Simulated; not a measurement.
# Magnetic state of Fe3Ge from several starts, part 2 of 2

Does Fe3Ge prefer parallel or opposed moments?

Plane-wave spin-polarised DFT; first run at PBEsol; each input names its own settings.

So far, largest site moment (μB): step 2 (order 1, typed as ferro +++) 2.56; step 3 (start moments [2.8, -2.8, -2.8, 0.0] μB, initial order ferri +--) 2.56.

## Step 4: Start 3: antiferro q=(0,1/2,1/2) +−+−−+

Level of this step: PBEsol; plane-wave spin-polarised DFT, collinear, PAW, self-consistent single point; PAW set soft_1.

Wavevectors q are in fractions of the reciprocal vectors of the first cell as typed.

This order needs a doubled cell of 8 atoms.

File input.yaml:

```yaml
crystal:
  lattice:
    - [0.0, 2.8755854299, 2.8755854299]
    - [5.7511708598, 0.0, 5.7511708598]
    - [5.7511708598, 2.8755854299, 2.8755854299]
  atoms:
    - { symbol: Fe, position: [0.5, 0.0, 0.5], spin: 2.8 }
    - { symbol: Fe, position: [0.5, 0.5, 0.5], spin: -2.8 }
    - { symbol: Fe, position: [0.25, 0.0, 0.25], spin: 2.8 }
    - { symbol: Fe, position: [0.25, 0.5, 0.25], spin: -2.8 }
    - { symbol: Fe, position: [0.75, 0.0, 0.75], spin: -2.8 }
    - { symbol: Fe, position: [0.75, 0.5, 0.75], spin: 2.8 }
    - { symbol: Ge, position: [0.0, 0.0, 0.0] }
    - { symbol: Ge, position: [0.0, 0.5, 0.0] }
magnetization:
  spin_polarized: true
kpoints:
  mp_grid: { grid: [12, 6, 12] }
hamiltonian:
  xc: pbesol
  pseudopotentials: { kind: paw, paw: { folder: soft_1 }, xc_functional: pbe }
scf:
  occupations: { method: fermi_dirac, width: 0.1 }
  lower_state_search: "off"
checkpoint:
  write: ground.run
  compress: false
  write_wavefunctions: false
  write_every: 100000
```

Run with:

```bash
> dft run input.yaml --threads 4 --pin off --max-ram 8192MiB --backend cpu --events-out ev --progress --plain --runs-dir out
```

Numbers of over 12 decimals in the logs are rounded to 6 here.

The log of the run:

```text
[...]
Per-site moments (μB) at R_I (Å): [(2.487242, 1.027261), (-2.487242, 1.027261), (1.501329, 1.027261), (-1.501329, 1.027261), (-1.501329, 1.027261), (1.501329, 1.027261), (-0.00329535, 1.027261), (0.00329535, 1.027261)]
Free energy (F): -35200.659272 eV
[...]
Internal energy: -35200.381014 eV  (E = F + TS)
E sigma→0 (E₀):  -35200.520143 eV
Entropy (-TS):   -0.278258 eV (-34.782 meV/atom)
Fermi energy:    18.104894 eV
[...]
[key lines of the parts left out:]
SCF converged after 28 iterations
Magnetization: 0.0000 μB (62.0000 up, 62.0000 down)
```

It took 51 s on 4 threads of AMD EPYC 7R43, shared host; peak memory 1.1 GiB.

Site moment by atom:

```tsv
atom	site moment (μB)
Fe1	2.49
Fe2	-2.49
Fe3	1.50
Fe4	-1.50
Fe5	-1.50
Fe6	1.50
Ge7	0.00
Ge8	0.00
```

The run ends antiferromagnetic, with moments up to 2.49 μB, 75.7 meV an atom above the first run in free energy.

## Step 5: Order 4, typed as antiferro q=(0,0,1/2) +−+−−+

A self-consistent run from these starting moments shows which magnetic state they lead to.

The cell is doubled to 8 atoms to hold this order.

This run holds the same structure in another cell (b 8.133 → 4.067 Å, c 7.044 → 8.133 Å, α 30.0 → 60.0°, β 54.7 → 60.0°).

input.yaml, the sections that differ from step 4:

```yaml
crystal:
  lattice:
    - [0.0, 2.8755854299, 2.8755854299]
    - [2.8755854299, 0.0, 2.8755854299]
    - [5.7511708598, 5.7511708598, 0.0]
  atoms:
    - { symbol: Fe, position: [0.5, 0.5, 0.25], spin: 2.8 }
    - { symbol: Fe, position: [0.5, 0.5, 0.75], spin: -2.8 }
    - { symbol: Fe, position: [0.25, 0.25, 0.125], spin: 2.8 }
    - { symbol: Fe, position: [0.25, 0.25, 0.625], spin: -2.8 }
    - { symbol: Fe, position: [0.75, 0.75, 0.375], spin: -2.8 }
    - { symbol: Fe, position: [0.75, 0.75, 0.875], spin: 2.8 }
    - { symbol: Ge, position: [0.0, 0.0, 0.0] }
    - { symbol: Ge, position: [0.0, 0.0, 0.5] }
kpoints:
  mp_grid: { grid: [12, 12, 6] }
# magnetization, hamiltonian, scf, checkpoint: as in step 4
```

The log of the run:

```text
[...]
Crystal: 8 atoms, lattice volume = 95.113 Å³
Basis set: ecut = 420 eV, 1853 PW (Γ)
Bands: 85, of which v1, the nominal top of the filled ones, is band 62 counted from 1 (61 counted from 0)
Symmetry: 6 space group operations
[...]
k-points: 98 of 864 (time reversal used)
[...]
Starting moments: Σ|m| = 16.8 μB on 6 of 8 sites
[...]
k-point 0 ↑: bands = [... 58 lower, 17.6090, 17.8969, 18.3293, 18.3293, 18.4102, 18.5517, 18.5517, 19.1024, ... 19 higher]
  k-point 1 ↑: bands = [... 58 lower, 17.5770, 17.8282, 18.3406, 18.3406, 18.5534, 18.5534, 18.5611, 19.1002, ... 19 higher]
  k-point 2 ↑: bands = [... 58 lower, 17.4662, 17.7020, 18.3757, 18.3757, 18.5503, 18.5503, 19.0769, 19.0959, ... 19 higher]
  k-point 97 ↓: bands = [... 58 lower, 17.1485, 17.4483, 17.5965, 17.6851, 17.7190, 18.1505, 18.6502, 18.6610, ... 19 higher]
[key lines of the parts left out:]
SCF converged after 68 iterations
Magnetization: 0.0000 μB (62.0000 up, 62.0000 down)
Free energy (F): -35200.889487 eV
Fermi energy:    18.066676 eV
```

Elapsed: 4.8 min, on 4 threads; peak memory 3 GiB.

The run ends antiferromagnetic, with moments up to 2.54 μB; some typed moments turned over, 47.0 meV an atom above the first run in free energy.

## Step 6: Order 5, typed as antiferro q=(0,0,1/2) +−−+−+

A self-consistent run from these starting moments shows which magnetic state they lead to.

This order needs a doubled cell of 8 atoms.

Edit input.yaml of step 5 so:

```diff
@@ -8,4 +8,4 @@
     - { symbol: Fe, position: [0.5, 0.5, 0.75], spin: -2.8 }
-    - { symbol: Fe, position: [0.25, 0.25, 0.125], spin: 2.8 }
-    - { symbol: Fe, position: [0.25, 0.25, 0.625], spin: -2.8 }
+    - { symbol: Fe, position: [0.25, 0.25, 0.125], spin: -2.8 }
+    - { symbol: Fe, position: [0.25, 0.25, 0.625], spin: 2.8 }
     - { symbol: Fe, position: [0.75, 0.75, 0.375], spin: -2.8 }
```

The log of the run:

```text
[...]
Crystal: 8 atoms, lattice volume = 95.113 Å³
Basis set: ecut = 420 eV, 1853 PW (Γ)
Bands: 85, of which v1, the nominal top of the filled ones, is band 62 counted from 1 (61 counted from 0)
Symmetry: 12 space group operations
[...]
k-points: 98 of 864
[...]
Starting moments: Σ|m| = 16.8 μB on 6 of 8 sites
[...]
Per-site moments (μB) at R_I (Å): [(2.537090, 1.027261), (-2.537090, 1.027261), (1.319223, 1.027261), (-1.319223, 1.027261), (1.319223, 1.027261), (-1.319223, 1.027261), (9.13562919949559e-17, 1.027261), (-9.749832494920931e-17, 1.027261)]
Free energy (F): -35200.889487 eV
[...]
Internal energy: -35200.634513 eV  (E = F + TS)
E sigma→0 (E₀):  -35200.762000 eV
Entropy (-TS):   -0.254974 eV (-31.872 meV/atom)
Fermi energy:    18.066721 eV
[...]
[key lines of the parts left out:]
SCF converged after 55 iterations
Magnetization: 0.0000 μB (62.0000 up, 62.0000 down)
```

It took 64 s on 4 threads; peak memory 1.2 GiB.

The run ends antiferromagnetic, with moments up to 2.54 μB; some typed moments turned over, 47.0 meV an atom above the first run in free energy.

## Step 7: The states side by side

Lowest of the starts tried; no proof of the ground state; «order kept» is no where a typed moment turned over or fell under 0.15 μB. Ranking, by row:

```tsv
typed order	final state	order kept	energy over the lowest (meV an atom)	energy (meV a magnetic atom)	largest moment (μB)	net moment (μB a cell)	atoms
ferri +--	ferromagnetic	no	0	0	2.557	5.632	4
ferro +++	ferromagnetic	yes	0	0	2.557	5.632	4
antiferro q=(0,0,1/2) +-+--+	antiferromagnetic	no	46.97	62.63	2.537	0	8
antiferro q=(0,0,1/2) +--+-+	antiferromagnetic	no	46.97	62.63	2.537	0	8
antiferro q=(0,1/2,1/2) +-+--+	antiferromagnetic	yes	75.75	101	2.487	0	8
```

## Step 8: Summary of results

```yaml
lowest_state_found: ferromagnetic (typed ferri +−−)
largest_site_moment_in_that_state: 2.56 μB
net_moment_a_cell_in_that_state: 5.63 μB
next_state: antiferromagnetic, 62.6 meV a magnetic atom higher
```

What this shows: Of the runs that finished, the ferromagnetic state from the start «ferri +−−» lies lowest, with moments up to 2.56 μB, 63 meV a magnetic atom below the next, an antiferromagnetic state. 3 of 5 starts lost or turned typed moments, so their energies belong to the state reached, not the one typed.

What this leaves open: Only free energies at a smearing of 0.1 eV are compared; with states at the Fermi level the differences shift at zero width. Only 3 distinct end states were reached, which is no proof of the ground state: further patterns and wavevectors are not in the ranking. The cell is a computed entry of a database, at its computed volume; whether it is the phase that this substance takes at low temperature was not checked, so the results belong to this structure alone. The program's own search for lower states was off in the run that this rests on.

[Logs and program files are shortened in this print: banners, set-up blocks, solver, clock and traceback lines can be left out without a mark of their own.]

[Logs are printed without paths, hosts, clocks, repeated set-up lines and the standing remarks that a program may print on its own settings, such as how far it seeks lower states.]

[Hosts, paths, dates, database ids (printed as entryN), source tags and the programs' standing remarks are cut or masked in the printed files.]

[Where a cell is said to come from a database of computed structures, the database is the Materials Project.]
